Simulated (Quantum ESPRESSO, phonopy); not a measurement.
## KI: pressure against volume, fitted and tested on a withheld row

System: KI, 1 K and 1 I in the cell, space group Fm-3m. From the study “Grüneisen parameters and expansion of KI (Fm-3m)”.

Method: DFT LDA, scalar-relativistic, plane waves, GBRV ultrasoft pseudopotentials (Quantum ESPRESSO 7.5). Settings shared by all rows: cutoff 40 Ry. The printed pressures lie 0.53 GPa below −dE/dV of the same runs on average, in a series that spans 1.3 GPa: energy and stress disagree, as they do when the basis is incomplete, so the pressures are not converged, and volume, bulk modulus and expansion from the fit are rough. The supercell is 8.0 Å across at its narrowest and was not tested against a larger one: only its own wavevectors are exact, and acoustic branches between them, with the entropy at low temperature, can be off.

The table, with one value held back:

| volume (Å³/atom) | pressure (GPa) |
| --- | --- |
| 37.852 | 0.259 |
| 38.437 | -0.027 |
| 39.023 | -0.293 |
| 39.608 | -0.533 |
| 40.193 | ? |
| 40.974 | -1.014 |

Choose a law, fit it, and give the withheld pressure (volume = 40.193 Å³/atom).

**Law.** The bulk modulus is B = −dP/d ln V, and it changes with volume, so the pressure is fitted as a parabola in u = ln(V/39.608). In symbols, P = c0 + c1 u + c2 u², with pressure in GPa.

**Fit.** Least squares on 5 rows gives c0 = -0.53329, c1 = -15.5898 and c2 = 41.6477.

| volume (Å³/atom) | u | computed | fit | computed − fit |
| --- | --- | --- | --- | --- |
| 37.852 | -0.045347 | 0.259 | 0.2593 | -0.0003 |
| 38.437 | -0.030011 | -0.027 | -0.0279 | 0.0009 |
| 39.023 | -0.01488 | -0.293 | -0.2921 | -0.0009 |
| 39.608 | 0 | -0.533 | -0.5333 | 0.0003 |
| 40.974 | 0.033907 | -1.014 | -1.0140 | 0.0000 |

At V = 39.608, where u = 0, the slope gives B = −dP/d ln V = 15.6 GPa. The fit crosses zero pressure at u = -0.0315, V = 38.38 Å³/atom.

**Prediction.** At volume = 40.193 Å³/atom, u = 0.014662, so the law predicts -0.7529 GPa. The computed value is -0.750 GPa, 0.0029 above the prediction (0.4 % of it). The row lies between fitted rows, so this is an interpolation. The miss is 4.8 times the rms residual of the fit, 0.0006.

Wall times in the study that this comes from, which may hold more runs than are used here (LDA, KI, cutoff 40 Ry), on shared hosts:

| program | run | atoms | k-mesh | supercell | hardware | runs | wall time |
| --- | --- | --- | --- | --- | --- | --- | --- |
| Quantum ESPRESSO's pw.x | SCF | 2 | 4×4×4 | – | 8 MPI ranks of Arm Neoverse N1 | 1 | 3.9 s |
| Quantum ESPRESSO's pw.x | cell relaxation | 2 | 6×6×6 | – | 8 MPI ranks of Arm Neoverse N1 | 1 | 44 s |
| Quantum ESPRESSO's pw.x | SCF | 2 | 8×8×8 | – | 8 MPI ranks of Arm Neoverse N1 | 6 | 11 to 19 s each |
| Quantum ESPRESSO's ph.x | phonons by linear response | 2 | 8×8×8 | – | 8 MPI ranks of Arm Neoverse N1 | 6 | 2.4 to 2.8 min each |
| Quantum ESPRESSO's pw.x | SCF | 16 in the unit cell | 2×2×2 | 2×2×2 | 4 MPI ranks of Arm Neoverse N1 | 7 | 7.2 to 10 min each |

Each time is that of one step. Some steps read the files of earlier runs, which need not all be listed here.

[Hosts, paths, dates, database ids (printed as entryN), source tags and the programs' standing remarks are cut or masked in the printed files.]

[A step with changed settings may run another functional than the one named; its input shows which.]
